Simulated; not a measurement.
# The self-interstitial S_i (8-fold void) in Li9S3N (Pm-3m) at charge 0

How does the lattice of Li9S3N (Pm-3m) respond to S_i (8-fold void) at charge 0, and which states lie at the filling edge? The model is a cell of 104 host atoms with 1 S put in.

Calculated with an electronic-structure code; plane-wave PAW DFT, PBEsol; relaxation and single points of a defect supercell.

## 1. Starting point

The cell holds 105 atoms: 72 Li, 25 S and 8 N. Cell: a = 10.909 Å, b = 10.909 Å, c = 10.909 Å, α = 90.0°, β = 90.0°, γ = 90.0°. It derives from Li9S3N (space group Pm-3m). Nearest the centre at fractional (0.000, 0.000, 0.250): S105 at 0.00 Å, Li9 at 2.28 Å, Li53 at 2.28 Å, Li34 at 2.28 Å, Li81 at 2.28 Å, Li57 at 2.28 Å, Li30 at 2.28 Å, Li2 at 2.28 Å.

The host's dielectric constants go in as inputs: 4.54 for the electrons alone, 11.18 with the ions, from a response run on this crystal (DFPT, PBEsol) at that run's own cell.

The cell's shortest repeat is 10.9 Å.

## 2. Relaxation, PBEsol

Random displacements of about 0.05 Å break the site symmetry at the start, so that the relaxation can reach a distorted minimum if there is one. Forces are taken at one point at (¼, ¼, ¼).

A first try with fixed occupations did not converge (100 cycles in all, 88 s). This run has a Fermi–Dirac width of 0.01 eV.

Contents of q0.relax_smeared/input.yaml:

```yaml
crystal:
  lattice:
    - [5.45472802, 0.0, 0.0]
    - [0.0, 5.45472802, 0.0]
    - [0.0, 0.0, 5.45472802]
  atoms:
    - { symbol: Li, position: [0.78303726, 0.21696274, 0.78303726] }
    - { symbol: Li, position: [0.21696274, 0.21696274, 0.21696274] }
    - { symbol: Li, position: [0.78303726, 0.78303726, 0.78303726] }
    - { symbol: Li, position: [0.21696274, 0.78303726, 0.21696274] }
    - { symbol: Li, position: [0.78303726, 0.21696274, 0.21696274] }
    - { symbol: Li, position: [0.78303726, 0.78303726, 0.21696274] }
    - { symbol: Li, position: [0.5, 0.5, 0.5] }
    - { symbol: Li, position: [0.21696274, 0.78303726, 0.78303726] }
    - { symbol: Li, position: [0.21696274, 0.21696274, 0.78303726] }
    - { symbol: S, position: [0.5, 0.5, 0.0] }
    - { symbol: S, position: [0.0, 0.5, 0.5] }
    - { symbol: S, position: [0.5, 0.0, 0.5] }
    - { symbol: "N", position: [0.0, 0.0, 0.0] }
  supercell: [2, 2, 2]
  defects: [{ interstitial: { symbol: S, position: [0.0, 0.0, 0.25] } }]
basis:
  ecutwfc: 420
  xc_grid: 2
hamiltonian:
  xc: pbesol
kpoints:
  mp_grid: { grid: [1, 1, 1], shift: [0.25, 0.25, 0.25] }
scf:
  occupations: { method: fermi_dirac, width: 0.01 }
  max_iter: 100
output:
  forces: true
  charged_corrections: { epsilon: 4.54, static_epsilon: 11.18 }
relax:
  f_tol: 0.02
  max_steps: 80
  random_displacement: { amplitude: 0.05, seed: 7154 }
checkpoint:
  write: "../q0.relax_smeared.run"
  compress: false
  write_wavefunctions: true
  write_every: 100000
```

Run with:

```console
dft run input.yaml --threads 4 --pin off --max-ram 7536MiB --backend cpu --events-out ev --progress --plain --runs-dir out
```

Numbers of over 12 decimals in the logs are rounded to 6 here.

What it wrote:

```text
[... repeated set-up lines and file paths are left out, and long positions are rounded to six places ...]
Engine: dft, aarch64-unknown-linux-gnu
Pseudopotentials: kind: paw
Pseudopotential: Li, paw, valence charge 3, recommended cutoff 420 eV (normal), Li.paw
Pseudopotential: S, paw, valence charge 6, recommended cutoff 420 eV (normal), S.paw
Pseudopotential: N, paw, valence charge 5, recommended cutoff 420 eV (normal), N.paw
Functional definition: PBEsol
  exchange = pbesol_x
  correlation = pbesol_c
Crystal: 105 atoms, lattice volume = 1298.402 Å³
Basis set: ecut = 420 eV, 25413 PW (Γ), exchange–correlation on 150×150×150 points (8 copies of the dense FFT grid, shifted against one another)
Bands: 308, of which v1, the nominal top of the filled ones, is band 203 counted from 1 (202 counted from 0)
Symmetry: 1 space group operations
k-points: 1
Non-local potential: Li, projectors of the file, l = 0: 3, l = 1: 2, l = 2: 1
Non-local potential: S, projectors of the file, l = 0: 2, l = 1: 2, l = 2: 2
Non-local potential: N, projectors of the file, l = 0: 2, l = 1: 2, l = 2: 1
PAW form: soft (Blöchl's): semilocal exchange-correlation on the pseudo side does not see the compensation charge
PAW frozen core: S, regenerated for the run's functional, and the local potential with it (the file was generated under x = pbe(κ = 0.804, μ = 0.219515), c = pbe(β = 0.066725))
PAW frozen core: N, regenerated for the run's functional, and the local potential with it (the file was generated under x = pbe(κ = 0.804, μ = 0.219515), c = pbe(β = 0.066725))
PAW one-centre angular grid: Li, 110 points (default); XC on 64 Gauss nodes
PAW one-centre angular grid: S, 110 points (default); XC on 64 Gauss nodes
PAW one-centre angular grid: N, 110 points (default); XC on 64 Gauss nodes
Initial density: superposition of atomic densities (neutral atoms: chi_scale 0, normalization atom), corrected by the library's trained network
Initial wavefunctions: pseudopotential atomic-orbital guess
Functional: x = pbesol(κ = 0.804, μ = 0.123457), c = pbesol(β = 0.046)
SCF iter   1: F=—  HF=-39872.563972 eV  |F-HF|=—  |Δ(HF+E_count)|=         —  Δρ=1.14e-2  dr2=3.13e0  ethr=1.77e-3  ⟨swp⟩=6.0  Hψ=1344  notcnv=0  defer=81
preconditioner: auto → Resta (q_TF=auto, 2.248 Å⁻¹)  ε∞=3.6  [insulator: Δε(μ)=0.135 eV  Ē_g=10.357 eV  σ=0.010 eV  W_gap=1.00  n_scr=250 (ndim 8)  ℏωp=16.7 eV  f_vac=0.000  D(μ)=0.48/eV (n_scr^D=0)  ε∞_Penn≈3.6]
SCF iter   2: F=—  HF=-39872.451449 eV  |F-HF|=—  |Δ(HF+E_count)|=   1.13e-1  Δρ=1.16e-2  dr2=2.84e0  ethr=7.72e-4  ⟨swp⟩=2.0  Hψ=385  notcnv=0  defer=93
SCF iter   3: F=—  HF=-39872.182828 eV  |F-HF|=—  |Δ(HF+E_count)|=   2.69e-1  Δρ=5.47e-3  dr2=5.88e-1  ethr=7.00e-4  ⟨swp⟩=2.0  Hψ=212  notcnv=0  defer=94
SCF iter   4: F=—  HF=-39872.158968 eV  |F-HF|=—  |Δ(HF+E_count)|=   2.39e-2  Δρ=7.18e-3  dr2=1.13e0  ethr=1.45e-4  ⟨swp⟩=1.0  Hψ=355  notcnv=0  defer=97
SCF iter   5: F=—  HF=-39872.150577 eV  |F-HF|=—  |Δ(HF+E_count)|=   8.39e-3  Δρ=6.34e-3  dr2=9.84e-1  ethr=1.45e-4  ⟨swp⟩=1.0  Hψ=209  notcnv=0  defer=97
SCF iter   6: F=—  HF=-39872.129033 eV  |F-HF|=—  |Δ(HF+E_count)|=   2.15e-2  Δρ=1.52e-3  dr2=3.43e-2  ethr=1.45e-4  ⟨swp⟩=1.0  Hψ=209  notcnv=0  defer=97
SCF iter   7: F=—  HF=-39872.139869 eV  |F-HF|=—  |Δ(HF+E_count)|=   1.08e-2  Δρ=5.75e-3  dr2=8.31e-1  ethr=8.45e-6  ⟨swp⟩=2.0  Hψ=340  notcnv=0  defer=99
SCF iter   8: F=—  HF=-39872.141408 eV  |F-HF|=—  |Δ(HF+E_count)|=   1.54e-3  Δρ=6.15e-3  dr2=9.57e-1  ethr=8.45e-6  ⟨swp⟩=1.0  Hψ=209  notcnv=0  defer=99
SCF iter   9: F=—  HF=-39872.130054 eV  |F-HF|=—  |Δ(HF+E_count)|=   1.14e-2  Δρ=3.03e-3  dr2=1.98e-1  ethr=8.45e-6  ⟨swp⟩=1.0  Hψ=209  notcnv=0  defer=99
SCF iter  10: F=—  HF=-39872.129520 eV  |F-HF|=—  |Δ(HF+E_count)|=   5.35e-4  Δρ=3.55e-3  dr2=3.02e-1  ethr=8.45e-6  ⟨swp⟩=1.0  Hψ=209  notcnv=0  defer=99
SCF iter  11: F=—  HF=-39872.126271 eV  |F-HF|=—  |Δ(HF+E_count)|=   3.25e-3  Δρ=1.25e-3  dr2=3.77e-2  ethr=8.45e-6  ⟨swp⟩=1.0  Hψ=355  notcnv=0  defer=99
SCF iter  12: F=—  HF=-39872.126202 eV  |F-HF|=—  |Δ(HF+E_count)|=   6.95e-5  Δρ=1.02e-3  dr2=2.28e-2  ethr=8.45e-6  ⟨swp⟩=1.0  Hψ=209  notcnv=0  defer=99
SCF iter  13: F=—  HF=-39872.125849 eV  |F-HF|=—  |Δ(HF+E_count)|=   3.53e-4  Δρ=2.13e-4  dr2=1.18e-3  ethr=5.62e-6  ⟨swp⟩=1.0  Hψ=209  notcnv=0  defer=99
SCF iter  14: F=—  HF=-39872.124947 eV  |F-HF|=—  |Δ(HF+E_count)|=   9.02e-4  Δρ=2.72e-4  dr2=1.88e-3  ethr=2.91e-7  ⟨swp⟩=1.0  Hψ=209  notcnv=0  defer=99
SCF iter  15: F=—  HF=-39872.124931 eV  |F-HF|=—  |Δ(HF+E_count)|=   1.64e-5  Δρ=9.50e-5  dr2=1.15e-4  ethr=2.91e-7  ⟨swp⟩=1.0  Hψ=209  notcnv=0  defer=99
SCF iter  16: F=—  HF=-39872.124927 eV  |F-HF|=—  |Δ(HF+E_count)|=   4.06e-6  Δρ=6.87e-5  dr2=1.05e-4  ethr=2.83e-8  ⟨swp⟩=1.0  Hψ=209  notcnv=0  defer=99
SCF iter  17: F=-39872.124923 eV  HF=-39872.124925 eV  |F-HF|=2.12e-6  |Δ(HF+E_count)|=   1.64e-6  Δρ=1.25e-5  dr2=2.74e-6  ethr=2.46e-9  ⟨swp⟩=2.0  Hψ=653  notcnv=0
SCF 1 converged in 17 iterations: F = -39872.124923 eV  dr2 = 2.74e-6
  greatest PAW one-centre occupation: 1.000 electrons in one spin orbital (limit 2), on the Li atom at site 83 (counted from 0), in its partial waves of l = 0
relax step   1: F+E_penalty+E_count = -39872.12492296 eV  Δ(F+E_penalty+E_count) = +0.000e0 eV  max|allowed force component| = 1.810e0 eV/Å  Δτ_max = 0.0000 Å  (17 SCF iters, dr2 threshold 1.00e-5 eV, accepted)
[... the SCF cycles and remarks between the steps are left out from here to the last step ...]
relax step   2: F+E_penalty+E_count = -39873.40110501 eV  Δ(F+E_penalty+E_count) = -1.276e0 eV  max|allowed force component| = 6.230e-1 eV/Å  Δτ_max = 0.1963 Å  (13 SCF iters, dr2 threshold 1.00e-4 eV, accepted)
relax step   3: F+E_penalty+E_count = -39873.89053916 eV  Δ(F+E_penalty+E_count) = -4.894e-1 eV  max|allowed force component| = 4.796e-1 eV/Å  Δτ_max = 0.1637 Å  (7 SCF iters, dr2 threshold 2.43e-5 eV, accepted)
relax step   4: F+E_penalty+E_count = -39873.81155334 eV  Δ(F+E_penalty+E_count) = +7.899e-2 eV  max|allowed force component| = 6.634e-1 eV/Å  Δτ_max = 0.1816 Å  (6 SCF iters, dr2 threshold 2.73e-5 eV, rejected (line search))
relax step   5: F+E_penalty+E_count = -39874.03447656 eV  Δ(F+E_penalty+E_count) = -1.439e-1 eV  max|allowed force component| = 3.142e-1 eV/Å  Δτ_max = 0.0892 Å  (7 SCF iters, accepted)
relax step   6: F+E_penalty+E_count = -39874.07127873 eV  Δ(F+E_penalty+E_count) = -3.680e-2 eV  max|allowed force component| = 2.350e-1 eV/Å  Δτ_max = 0.0526 Å  (6 SCF iters, dr2 threshold 4.24e-5 eV, accepted)
[...]
relax step  15: F+E_penalty+E_count = -39874.15611456 eV  Δ(F+E_penalty+E_count) = -5.374e-2 eV  max|allowed force component| = 4.410e-1 eV/Å  Δτ_max = 0.1176 Å  (6 SCF iters, dr2 threshold 4.72e-5 eV, accepted)
relax step  16: F+E_penalty+E_count = -39874.28932478 eV  Δ(F+E_penalty+E_count) = -1.332e-1 eV  max|allowed force component| = 3.200e-1 eV/Å  Δτ_max = 0.1949 Å  (6 SCF iters, dr2 threshold 1.00e-4 eV, accepted)
relax step  17: F+E_penalty+E_count = -39874.29028775 eV  Δ(F+E_penalty+E_count) = -9.630e-4 eV  max|allowed force component| = 1.469e0 eV/Å  Δτ_max = 0.1917 Å  (6 SCF iters, dr2 threshold 5.39e-5 eV, accepted)
relax step  18: F+E_penalty+E_count = -39874.39764540 eV  Δ(F+E_penalty+E_count) = -1.074e-1 eV  max|allowed force component| = 3.901e-1 eV/Å  Δτ_max = 0.1391 Å  (6 SCF iters, dr2 threshold 1.00e-4 eV, accepted)
relax step  19: F+E_penalty+E_count = -39874.45252478 eV  Δ(F+E_penalty+E_count) = -5.488e-2 eV  max|allowed force component| = 2.534e-1 eV/Å  Δτ_max = 0.2000 Å  (6 SCF iters, dr2 threshold 1.07e-5 eV, accepted)
relax step  20: F+E_penalty+E_count = -39874.51672840 eV  Δ(F+E_penalty+E_count) = -6.420e-2 eV  max|allowed force component| = 3.727e-1 eV/Å  Δτ_max = 0.1950 Å  (6 SCF iters, dr2 threshold 4.53e-6 eV, accepted)
relax step  21: F+E_penalty+E_count = -39874.67146247 eV  Δ(F+E_penalty+E_count) = -1.547e-1 eV  max|allowed force component| = 5.580e-1 eV/Å  Δτ_max = 0.1987 Å  (6 SCF iters, dr2 threshold 5.86e-5 eV, accepted)
relax step  22: F+E_penalty+E_count = -39874.88724781 eV  Δ(F+E_penalty+E_count) = -2.158e-1 eV  max|allowed force component| = 4.771e-1 eV/Å  Δτ_max = 0.1987 Å  (6 SCF iters, dr2 threshold 1.00e-4 eV, accepted)
relax step  23: F+E_penalty+E_count = -39875.13426576 eV  Δ(F+E_penalty+E_count) = -2.470e-1 eV  max|allowed force component| = 4.661e-1 eV/Å  Δτ_max = 0.1997 Å  (6 SCF iters, dr2 threshold 1.00e-4 eV, accepted)
relax step  24: F+E_penalty+E_count = -39875.41092565 eV  Δ(F+E_penalty+E_count) = -2.767e-1 eV  max|allowed force component| = 4.394e-1 eV/Å  Δτ_max = 0.1963 Å  (6 SCF iters, dr2 threshold 1.00e-4 eV, accepted)
relax step  25: F+E_penalty+E_count = -39875.62644609 eV  Δ(F+E_penalty+E_count) = -2.155e-1 eV  max|allowed force component| = 4.423e-1 eV/Å  Δτ_max = 0.1950 Å  (6 SCF iters, dr2 threshold 1.00e-4 eV, accepted)
relax step  26: F+E_penalty+E_count = -39875.76155607 eV  Δ(F+E_penalty+E_count) = -1.351e-1 eV  max|allowed force component| = 3.132e-1 eV/Å  Δτ_max = 0.1950 Å  (6 SCF iters, dr2 threshold 1.00e-4 eV, accepted)
relax step  27: F+E_penalty+E_count = -39875.75145654 eV  Δ(F+E_penalty+E_count) = +1.010e-2 eV  max|allowed force component| = 3.071e-1 eV/Å  Δτ_max = 0.1945 Å  (6 SCF iters, dr2 threshold 4.92e-5 eV, rejected (line search))
relax step  28: F+E_penalty+E_count = -39875.80102987 eV  Δ(F+E_penalty+E_count) = -3.947e-2 eV  max|allowed force component| = 7.355e-2 eV/Å  Δτ_max = 0.0973 Å  (7 SCF iters, accepted)
relax step  29: F+E_penalty+E_count = -39875.81322561 eV  Δ(F+E_penalty+E_count) = -1.220e-2 eV  max|allowed force component| = 5.049e-2 eV/Å  Δτ_max = 0.1000 Å  (7 SCF iters, accepted)
SCF iter   1: F=—  HF=-39875.814491 eV  |F-HF|=—  |Δ(HF+E_count)|=         —  Δρ=5.84e-4  dr2=2.12e-3  ethr=6.34e-6  ⟨swp⟩=6.0  Hψ=792  notcnv=0  defer=101
SCF iter   2: F=—  HF=-39875.814139 eV  |F-HF|=—  |Δ(HF+E_count)|=   3.52e-4  Δρ=2.75e-4  dr2=4.07e-4  ethr=5.22e-7  ⟨swp⟩=2.0  Hψ=486  notcnv=0  defer=101
SCF iter   3: F=—  HF=-39875.814094 eV  |F-HF|=—  |Δ(HF+E_count)|=   4.50e-5  Δρ=4.08e-5  dr2=1.70e-5  ethr=1.00e-7  ⟨swp⟩=2.0  Hψ=338  notcnv=0  defer=101
SCF iter   4: F=—  HF=-39875.813548 eV  |F-HF|=—  |Δ(HF+E_count)|=   5.46e-4  Δρ=7.28e-6  dr2=8.47e-7  ethr=4.19e-9  ⟨swp⟩=2.0  Hψ=410  notcnv=0  defer=101
iter 5 did not close the SCF: its close was put off for the readings that it lacked (scf_convergence_deferred on its scf_iter line)
SCF iter   5: F=-39875.813548 eV  HF=-39875.813548 eV  |F-HF|=4.00e-9  |Δ(HF+E_count)|=   1.25e-7  Δρ=1.89e-6  dr2=5.57e-8  ethr=2.09e-10  ⟨swp⟩=2.0  Hψ=339  notcnv=0  defer=101
SCF iter   6: F=-39875.813548 eV  HF=-39875.813548 eV  |F-HF|=9.90e-10  |Δ(HF+E_count)|=   9.39e-9  Δρ=4.05e-7  dr2=3.23e-9  ethr=1.37e-11  ⟨swp⟩=2.0  Hψ=713  notcnv=0
SCF 30 converged in 6 iterations: F = -39875.813548 eV  dr2 = 3.23e-9
relax step  30: F+E_penalty+E_count = -39875.81354791 eV  Δ(F+E_penalty+E_count) = -3.223e-4 eV  max|allowed force component| = 1.454e-2 eV/Å  Δτ_max = 0.0119 Å  (6 SCF iters, accepted)
NSCF: frozen V_eff on 1 k-points
the band table was solved once a step of the walk had ended and its energy, with any forces and stress, was formed, with the checks that follow a solve (1260 applications of the Hamiltonian). They found nothing against the state; [...]
SCF converged after 6 iterations
Free energy (F): -39875.813548 eV
Harris-Foulkes:  -39875.813548 eV  (|F-HF|=9.90e-10)
Internal energy: -39875.813548 eV  (E = F + TS)
E sigma→0 (E₀):  -39875.813548 eV
Fermi energy:    5.862040 eV
--- Per-component energies (eV) ---
  E_band       = -5904.726846
  E_kinetic    = 5384.869810
  E_local      = -12877.896467  (includes V_loc(G=0)·N_el)
  E_nonlocal   = -1303.770624
  E_hartree    = 3938.407724
  E_xc         = -3704.910407
  E_vxc        = -3866.020054  (∫ρ·V_xc dr)
  E_paw        = -16996.385872  (= ΣΔE_a)
  E_vpaw       = -1118.727713  (= ΣTr[D̂ρ^β])
  E_aug_tail   = 0.002133  (compensation charges beyond the density's cutoff)
  E_ewald      = -14317.903368
  E_core_change = 1.773523  (= ΣΔE_core)
  E_smearing   = -0.000000  (= −TS)
  E_closure    = -0.000000  (closes the sum)
  Σ components = -39875.813548   (vs F -39875.813548, Δ=0.00e0)
--- Forces (eV/Å), atoms counted from 1 ---
  atom   1  Li     0.00149217     0.00008870     0.00244599
  atom   2  Li    -0.00215723    -0.00085442     0.00270143
  [... 6 atoms left out ...]
  atom   9  Li    -0.00056899    -0.00072562     0.00023067
  [... 20 atoms left out ...]
  atom  30  Li     0.00282372     0.00074611    -0.00465241
  [... 3 atoms left out ...]
  atom  34  Li    -0.00016403     0.00040959     0.00303373
  [... 2 atoms left out ...]
  atom  37  S     -0.00030301     0.00246544     0.00133935
  [... 15 atoms left out ...]
  atom  53  Li     0.00115981    -0.00085831     0.00308126
  [... 3 atoms left out ...]
  atom  57  Li     0.00183125     0.00157234    -0.00437207
  [... 23 atoms left out ...]
  atom  81  Li    -0.00185033    -0.00190964     0.00016799
  [... 2 atoms left out ...]
  atom  84  Li    -0.00156560    -0.00027110     0.00234532
  [... 20 atoms left out ...]
  atom 105  S      0.00106289     0.00165860     0.00480477
  max |Σ_I F_I| component: 6.43e-6 eV/Å
--- Band table (eV) ---
  k-point 0: bands = ["-41.5113", "-41.5090", "-41.5088", "-41.5088", [... 300 left out ...] "11.9156", "11.9749", "11.9820", "12.0194"]
--- Relaxed structure (30 steps of the walk, 28 accepted, 0 SCFs on fresh bases) ---
  F+E_penalty+E_count = -39875.81354791 eV   max|allowed force component| = 1.454e-2 eV/Å
  atoms:
    - { symbol: Li, position: [0.392031, 0.109376, 0.387667] }
    - { symbol: Li, position: [0.109091, 0.109335, 0.100618] }
    [... 6 atoms left out ...]
    - { symbol: Li, position: [0.127657, 0.127960, 0.369274] }
    [... 20 atoms left out ...]
    - { symbol: Li, position: [0.108811, 0.891123, 0.100889] }
    [... 3 atoms left out ...]
    - { symbol: Li, position: [0.127515, 0.873554, 0.369534] }
    [... 2 atoms left out ...]
    - { symbol: S, position: [2.8478224388759998e-5, 0.746247, 0.241082] }
    [... 15 atoms left out ...]
    - { symbol: Li, position: [0.873239, 0.127804, 0.369524] }
    [... 3 atoms left out ...]
    - { symbol: Li, position: [0.890833, 0.109087, 0.100853] }
    [... 23 atoms left out ...]
    - { symbol: Li, position: [0.873566, 0.873843, 0.369146] }
    [... 2 atoms left out ...]
    - { symbol: Li, position: [0.891011, 0.891239, 0.100760] }
    [... 20 atoms left out ...]
    - { symbol: S, position: [0.000908, 0.001205, 0.468785] }
```

Run time: 8.8 min. Hardware: 4 threads of Arm Neoverse V2, shared host; peak memory 2.3 GiB.

Step by step (22 of 30):

```csv
step,energy less that of the first step (eV),largest force component (eV/Å)
1,0.0000,1.8095
2,-1.2762,0.6230
4,-1.6866,0.6634
5,-1.9096,0.3142
7,-1.9642,0.0313
8,-1.9662,0.0152
9,-1.9667,0.0208
11,-1.9675,0.0695
12,-1.9686,0.0851
13,-1.9716,0.1467
15,-2.0312,0.4410
16,-2.1644,0.3200
18,-2.2727,0.3901
19,-2.3276,0.2534
20,-2.3918,0.3727
22,-2.7623,0.4771
23,-3.0093,0.4661
24,-3.2860,0.4394
26,-3.6366,0.3132
27,-3.6265,0.3071
29,-3.6883,0.0505
30,-3.6886,0.0145
```

Relaxation steps 4, 27 were tried and not accepted.

The atoms that moved most (Å, from the sites as typed, ahead of the random displacement, the mean shift of all atoms taken out):

```csv
atom,dx,dy,dz,length
S105,0.011,0.011,2.389,2.389
N26,-0.013,-0.013,1.390,1.390
Li9,0.210,0.211,-0.240,0.382
Li53,-0.199,0.209,-0.237,0.373
Li34,0.209,-0.198,-0.237,0.373
Li81,-0.195,-0.195,-0.242,0.366
Li97,-0.124,-0.124,0.211,0.274
Li43,0.106,-0.120,0.210,0.264
```

The largest force component ends at 0.0145 eV/Å, within the tolerance of 0.02 eV/Å. The energy fell by 3.69 eV, counted from the randomly displaced start.

Neighbours of S105 at the end:

```csv
atom,distance (Å)
N26,1.728
Li9,2.237
Li34,2.240
Li53,2.241
Li81,2.245
Li15,2.495
Li70,2.521
Li43,2.522
Li97,2.545
```

Among the atoms that came to bonding distance: S105–N26 1.73 Å (from 2.73).

[end of part 1 of 2]

[Logs are printed without paths, hosts, clocks, repeated set-up lines and the standing remarks that a program may print on its own settings, such as how far it seeks lower states.]

[Hosts, paths, dates, database ids (printed as entryN), source tags and the programs' standing remarks are cut or masked in the printed files.]

[A defect's name tells the site on which it was built; relaxed atoms can leave that site.]

[For some hosts the program warned that the k-mesh of the response run may be too coarse for force constants and the static dielectric constant; such warnings are not shown here.]
